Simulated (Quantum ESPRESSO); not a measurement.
## Grüneisen parameters and expansion of KCl (Fm-3m)

Aim: how the vibrations of KCl shift with volume, and the expansion that follows.

What experiment has found for this phase:
- volume expansion coefficient 111.3 1e-6/K and heat capacity C_P per formula unit 51.7 J/mol/K near room temperature (given in “High-Throughput Prediction of Finite-Temperature Properties using the Quasi-Harmonic Approximation”, 2016, arXiv:1603.06924)
- volume expansion coefficient 114.9 1e-6/K near room temperature (given in “Descriptors for thermal expansion in solids”, 2017, arXiv:1701.03966)

Program: Quantum ESPRESSO 7.5. Level of theory: DFT LDA, scalar-relativistic, plane waves, GBRV ultrasoft pseudopotentials. Results are calculated unless marked as measured.

## (1) Set-up

The structure is cubic, space group Fm-3m (No. 225). The conventional cell has a = 6.293 Å, b = 6.293 Å, c = 6.293 Å, α = 90.00°, β = 90.00°, γ = 90.00°. Nearest to K lie 6 Cl at 3.15 Å. Nearest to Cl lie 6 K at 3.15 Å. Farther neighbours and most contacts between anions are not listed.

## (2) A first coarse run

Before spending time, one coarse run tells the gap and the pressure of the starting cell.

probe.in

```
&CONTROL
  calculation = 'scf'
  prefix      = 'x'
  outdir      = './tmp'
  pseudo_dir  = './pseudo'
  tprnfor     = .true.
  tstress     = .true.
  verbosity   = 'high'
/
&SYSTEM
  ibrav       = 0
  nat         = 2
  ntyp        = 2
  ecutwfc     = 40.0
  ecutrho     = 240.0
  occupations = 'smearing'
  smearing    = 'gaussian'
  degauss     = 0.01
/
&ELECTRONS
  conv_thr         = 1.0d-07
  mixing_beta      = 0.7
  electron_maxstep = 100
/
ATOMIC_SPECIES
 K      39.0983  K.upf
 Cl     35.4500  Cl.upf
CELL_PARAMETERS angstrom
     0.000000000    3.146470000    3.146470000
     3.146470000    0.000000000    3.146470000
     3.146470000    3.146470000    0.000000000
ATOMIC_POSITIONS crystal
 K      0.000000000   0.000000000   0.000000000
 Cl     0.500000000   0.500000000   0.500000000
K_POINTS automatic
 6 6 6 0 0 0
```

Launch:

```bash
OMP_NUM_THREADS=1 mpirun -n 8 pw.x -nk 8 -in probe.in > probe.out
```

The log of the run:

```text
Program PWSCF v.7.5

     This program is part of the open-source Quantum ESPRESSO suite
     for quantum simulation of materials; please cite
         "P. Giannozzi et al., J. Phys.:Condens. Matter 21 395502 (2009);
         "P. Giannozzi et al., J. Phys.:Condens. Matter 29 465901 (2017);
         "P. Giannozzi et al., J. Chem. Phys. 152 154105 (2020);
     in publications or presentations arising from this work. More details at

     Message from routine setup:
     using ibrav=0 with symmetry is DISCOURAGED, use correct ibrav instead

     G-vector sticks info
     --------------------
     sticks:   dense  smooth     PW     G-vecs:    dense   smooth      PW
     Sum        1159     769    241                26469    14331    2421

     Using Slab Decomposition

     bravais-lattice index     =            0
     lattice parameter (alat)  =       8.4089  a.u.
     unit-cell volume          =     420.4336 (a.u.)^3
     number of atoms/cell      =            2
     number of atomic types    =            2
     number of electrons       =        16.00
     number of Kohn-Sham states=           12
     kinetic-energy cutoff     =      40.0000  Ry
     charge density cutoff     =     240.0000  Ry
     scf convergence threshold =      1.0E-07
     mixing beta               =       0.7000
     number of iterations used =            8  plain     mixing
     Exchange-correlation=  SLA  PZ   NOGX NOGC
                           (   1   1   0   0   0   0   0)

     celldm(1)=   8.408867  celldm(2)=   0.000000  celldm(3)=   0.000000
     celldm(4)=   0.000000  celldm(5)=   0.000000  celldm(6)=   0.000000

     crystal axes: (cart. coord. in units of alat)
               a(1) = (   0.000000   0.707107   0.707107 )
               a(2) = (   0.707107   0.000000   0.707107 )
               a(3) = (   0.707107   0.707107   0.000000 )

     reciprocal axes: (cart. coord. in units 2 pi/alat)
               b(1) = ( -0.707107  0.707107  0.707107 )
               b(2) = (  0.707107 -0.707107  0.707107 )
               b(3) = (  0.707107  0.707107 -0.707107 )

     PseudoPot. # 1 for K  read from file:
     ./pseudo/K.upf
     Pseudo is Ultrasoft + core correction, Zval =  9.0
     Using radial grid of  841 points,  6 beta functions with:
                l(1) =   0
                l(2) =   0
                l(3) =   1
                l(4) =   1
                l(5) =   2
                l(6) =   2
     Q(r) pseudized with  6 coefficients,  rinner =    1.500   1.500   1.500
                                                       1.500   1.500

     PseudoPot. # 2 for Cl read from file:
     ./pseudo/Cl.upf
     Pseudo is Ultrasoft + core correction, Zval =  7.0
     Using radial grid of  909 points,  6 beta functions with:
                l(1) =   0
                l(2) =   0
                l(3) =   1
                l(4) =   1
                l(5) =   2
                l(6) =   2
     Q(r) pseudized with  8 coefficients,  rinner =    1.300   1.300   1.300
                                                       1.300   1.300

     atomic species   valence    mass     pseudopotential
     K                 9.00    39.09830     K ( 1.00)
     Cl                7.00    35.45000     Cl( 1.00)

     48 Sym. Ops., with inversion, found

                                    s                        frac. trans.

      isym =  1     identity

 cryst.   s( 1) = (     1          0          0      )
                  (     0          1          0      )
                  (     0          0          1      )

 cart.    s( 1) = (  1.0000000 -0.0000000  0.0000000 )
                  ( -0.0000000  1.0000000  0.0000000 )
                  ( -0.0000000  0.0000000  1.0000000 )

      isym =  2     180 deg rotation - cart. axis [0,0,1]

 cryst.   s( 2) = (     0          1         -1      )
                  (     1          0         -1      )
                  (     0          0         -1      )

 cart.    s( 2) = ( -1.0000000  0.0000000  0.0000000 )
                  (  0.0000000 -1.0000000  0.0000000 )
                  (  0.0000000 -0.0000000  1.0000000 )

      isym =  3     180 deg rotation - cart. axis [0,1,0]

 cryst.   s( 3) = (     0         -1          1      )
                  (     0         -1          0      )
                  (     1         -1          0      )

 cart.    s( 3) = ( -1.0000000 -0.0000000 -0.0000000 )
                  (  0.0000000  1.0000000 -0.0000000 )
                  (  0.0000000  0.0000000 -1.0000000 )

      isym =  4     180 deg rotation - cart. axis [1,0,0]

 cryst.   s( 4) = (    -1          0          0      )
                  (    -1          0          1      )
                  (    -1          1          0      )

 cart.    s( 4) = (  1.0000000  0.0000000 -0.0000000 )
                  ( -0.0000000 -1.0000000 -0.0000000 )
                  ( -0.0000000 -0.0000000 -1.0000000 )

      isym =  5     180 deg rotation - cart. axis [1,1,0]

 cryst.   s( 5) = (    -1          0          1      )
[...]
cart.    s( 5) = ( -0.0000000  1.0000000 -0.0000000 )
[...]
isym =  6     180 deg rotation - cart. axis [1,-1,0]

 cryst.   s( 6) = (     0         -1          0      )
[...]
cart.    s( 6) = (  0.0000000 -1.0000000 -0.0000000 )
[...]
isym =  7      90 deg rotation - cart. axis [0,0,-1]

 cryst.   s( 7) = (     0          1          0      )
[...]
cart.    s( 7) = (  0.0000000  1.0000000  0.0000000 )
[...]
isym =  8      90 deg rotation - cart. axis [0,0,1]

 cryst.   s( 8) = (     1          0         -1      )
[...]
cart.    s( 8) = ( -0.0000000 -1.0000000  0.0000000 )
[...]
isym =  9     180 deg rotation - cart. axis [1,0,1]

 cryst.   s( 9) = (    -1          1          0      )
[...]
cart.    s( 9) = (  0.0000000  0.0000000  1.0000000 )
[...]
isym = 10     180 deg rotation - cart. axis [-1,0,1]

 cryst.   s(10) = (     0          0         -1      )
[...]
cart.    s(10) = ( -0.0000000  0.0000000 -1.0000000 )
[...]
isym = 11      90 deg rotation - cart. axis [0,1,0]

 cryst.   s(11) = (     0          0          1      )
[...]
cart.    s(11) = ( -0.0000000 -0.0000000  1.0000000 )
[...]
isym = 12      90 deg rotation - cart. axis [0,-1,0]

 cryst.   s(12) = (     1         -1          0      )
[...]
1.0000   1.0000   1.0000   1.0000   1.0000   1.0000   1.0000   1.0000
     0.0000   0.0000   0.0000   0.0000

          k = 0.2357 0.0000-0.0000 (  1800 PWs)   bands (ev):

   -26.2459 -11.4646  -9.9145  -9.9145  -9.8246   0.1843   0.5554   0.5554
     6.1654   8.0237   9.4182   9.4191

     occupation numbers
     1.0000   1.0000   1.0000   1.0000   1.0000   1.0000   1.0000   1.0000
     0.0000   0.0000   0.0000   0.0000

          k = 0.3536 0.1179-0.1179 (  1804 PWs)   bands (ev):

   -26.2411 -11.5030  -9.9247  -9.9226  -9.7813  -0.1287   0.3875   0.4387
     7.1654   7.8547  10.1478  10.3054

     occupation numbers
     1.0000   1.0000   1.0000   1.0000   1.0000   1.0000   1.0000   1.0000
     0.0000   0.0000   0.0000   0.0000

          k =-0.2357-0.4714 0.4714 (  1787 PWs)   bands (ev):

   -26.2372 -11.5434  -9.9391  -9.9223  -9.7287  -0.3353   0.2306   0.3113
     7.8887   8.6104  10.6219  10.8658

     occupation numbers
     1.0000   1.0000   1.0000   1.0000   1.0000   1.0000   1.0000   1.0000
     0.0000   0.0000   0.0000   0.0000

          k =-0.1179-0.3536 0.3536 (  1800 PWs)   bands (ev):

   -26.2381 -11.5478  -9.9499  -9.9105  -9.7151  -0.3125   0.2839   0.2947
     7.8312   8.5597  10.2898  10.4233

     occupation numbers
     1.0000   1.0000   1.0000   1.0000   1.0000   1.0000   1.0000   1.0000
     0.0000   0.0000   0.0000   0.0000

          k = 0.0000-0.2357 0.2357 (  1817 PWs)   bands (ev):

[...]
occupation numbers
[...]
k = 0.4714 0.0000-0.0000 (  1768 PWs)   bands (ev):

[...]
occupation numbers
[...]
k =-0.1179-0.5893 0.5893 (  1785 PWs)   bands (ev):

[...]
occupation numbers
[...]
k =-0.0000-0.4714 0.4714 (  1790 PWs)   bands (ev):

[...]
occupation numbers
[...]
k =-0.7071 0.0000 0.0000 (  1772 PWs)   bands (ev):

   -26.2346 -11.3125 -10.0554  -9.9598  -9.9598  -0.0670   0.3949   0.3949
     6.7978   8.5870  10.2723  10.6429

     occupation numbers
     1.0000   1.0000   1.0000   1.0000   1.0000   1.0000   1.0000   1.0000
     0.0000   0.0000   0.0000   0.0000

          k =-0.2357-0.4714 0.7071 (  1806 PWs)   bands (ev):

   -26.2373 -11.4796  -9.9667  -9.9385  -9.7910  -0.1780   0.2948   0.3087
     7.7983   8.0654  10.2358  11.0098

     occupation numbers
     1.0000   1.0000   1.0000   1.0000   1.0000   1.0000   1.0000   1.0000
     0.0000   0.0000   0.0000   0.0000

          k =-0.1179-0.3536 0.5893 (  1792 PWs)   bands (ev):

   -26.2354 -11.4659  -9.9837  -9.9637  -9.7839  -0.1327   0.1634   0.2535
     8.2141   8.4735  10.0125  10.3596

     occupation numbers
     1.0000   1.0000   1.0000   1.0000   1.0000   1.0000   1.0000   1.0000
     0.0000   0.0000   0.0000   0.0000

          k =-0.7071 0.2357 0.0000 (  1786 PWs)   bands (ev):

   -26.2345 -11.3881 -10.0313  -9.9838  -9.8454   0.0224   0.1791   0.2490
     7.5313   9.1938   9.3341  10.5202

     occupation numbers
     1.0000   1.0000   1.0000   1.0000   1.0000   1.0000   1.0000   1.0000
     0.0000   0.0000   0.0000   0.0000

     the Fermi energy is     2.3752 ev

!    total energy              =     -90.53861793 Ry
     estimated scf accuracy    <          3.8E-09 Ry
     smearing contrib. (-TS)   =      -0.00000000 Ry
     internal energy E=F+TS    =     -90.53861793 Ry

     The total energy is F=E-TS. E is the sum of the following terms:
     one-electron contribution =     -30.36559649 Ry
     hartree contribution      =      19.82935226 Ry
     xc contribution           =     -18.33549364 Ry
     ewald contribution        =     -61.66688006 Ry

     convergence has been achieved in   7 iterations

     negative rho (up, down):  1.430E-02 0.000E+00

     Forces acting on atoms (cartesian axes, Ry/au):

     atom    1 type  1   force =    -0.00000000   -0.00000000    0.00000000
     atom    2 type  2   force =    -0.00000000   -0.00000000    0.00000000
     The non-local contrib.  to forces
     atom    1 type  1   force =     0.00000000    0.00000000   -0.00000000
     atom    2 type  2   force =    -0.00000000   -0.00000000   -0.00000000
     The ionic contribution  to forces
     atom    1 type  1   force =     0.00000000    0.00000000    0.00000000
     atom    2 type  2   force =     0.00000000   -0.00000000    0.00000000
     The local contribution  to forces
     atom    1 type  1   force =     0.00000000    0.00000000    0.00000000
     atom    2 type  2   force =    -0.00000000   -0.00000000   -0.00000000
     The core correction contribution to forces
     atom    1 type  1   force =    -0.00000000   -0.00000000    0.00000000
     atom    2 type  2   force =    -0.00000000    0.00000000   -0.00000000
     The Hubbard contrib.    to forces
     atom    1 type  1   force =     0.00000000    0.00000000    0.00000000
     atom    2 type  2   force =     0.00000000    0.00000000    0.00000000
     The SCF correction term to forces
     atom    1 type  1   force =    -0.00000000   -0.00000000   -0.00000000
     atom    2 type  2   force =    -0.00000000   -0.00000000   -0.00000000

     Total force =     0.000000     Total SCF correction =     0.000000

     Computing stress (Cartesian axis) and pressure

     negative rho (up, down):  1.430E-02 0.000E+00
          total   stress  (Ry/bohr**3)                   (kbar)     P=      -26.33
  -0.00017902   0.00000000  -0.00000000          -26.33        0.00       -0.00
   0.00000000  -0.00017902  -0.00000000            0.00      -26.33       -0.00
  -0.00000000  -0.00000000  -0.00017902           -0.00       -0.00      -26.33

     kinetic stress (kbar)   6876.14     -0.00     -0.00
                               -0.00   6876.14     -0.00
                               -0.00     -0.00   6876.14

     local   stress (kbar)  -5075.23     -0.00      0.00
                               -0.00  -5075.23      0.00
                                0.00      0.00  -5075.23

     nonloc. stress (kbar)   4816.95      0.00      0.00
                                0.00   4816.95      0.00
                                0.00      0.00   4816.95

     hartree stress (kbar)   2312.69      0.00      0.00
                                0.00   2312.69      0.00
                                0.00      0.00   2312.69

     exc-cor stress (kbar)   -277.13      0.00      0.00
                                0.00   -277.13      0.00
                                0.00      0.00   -277.13

     corecor stress (kbar)  -1487.56     -0.00      0.00
                               -0.00  -1487.56     -0.00
                                0.00     -0.00  -1487.56

     ewald   stress (kbar)  -7192.19      0.00      0.00
                                0.00  -7192.19      0.00
                                0.00      0.00  -7192.19

     hubbard stress (kbar)      0.00      0.00      0.00
                                0.00      0.00      0.00
                                0.00      0.00      0.00

     DFT-D   stress (kbar)      0.00      0.00      0.00
[...]
XDM     stress (kbar)      0.00      0.00      0.00
[...]
dft-nl  stress (kbar)      0.00      0.00      0.00
                                0.00      0.00      0.00
                                0.00      0.00      0.00

     TS-vdW  stress (kbar)      0.00      0.00      0.00
                                0.00      0.00      0.00
                                0.00      0.00      0.00

     MDB     stress (kbar)      0.00      0.00      0.00
                                0.00      0.00      0.00
                                0.00      0.00      0.00

     3D-RISM stress (kbar)      0.00      0.00      0.00
                                0.00      0.00      0.00
                                0.00      0.00      0.00

     Writing all to output data dir ./tmp/x.save/ :
     XML data file, charge density, pseudopotentials, collected wavefunctions

   JOB DONE.
```

The job ended after 4.1 s (8 MPI ranks of Arm Neoverse N1, shared host; 32 s of CPU time).

This step gave:

| Quantity | Value |
| --- | --- |
| volume per atom | 31.15 Å³ |
| pressure | -2.633 GPa |
| gap on the k-mesh | 4.741 eV |

The start is under -2.6 GPa at this level and looks like an insulator or semiconductor on this mesh.

[end of part 1 of 8]

[Logs are printed without paths, hosts, clocks, repeated set-up lines and the standing remarks that a program may print on its own settings, such as how far it seeks lower states.]

[Hosts, paths, dates, database ids (printed as entryN), source tags and the programs' standing remarks are cut or masked in the printed files.]

[A step with changed settings may run another functional than the one named; its input shows which.]

[Of the runs on displaced cells, only some may be shown.]
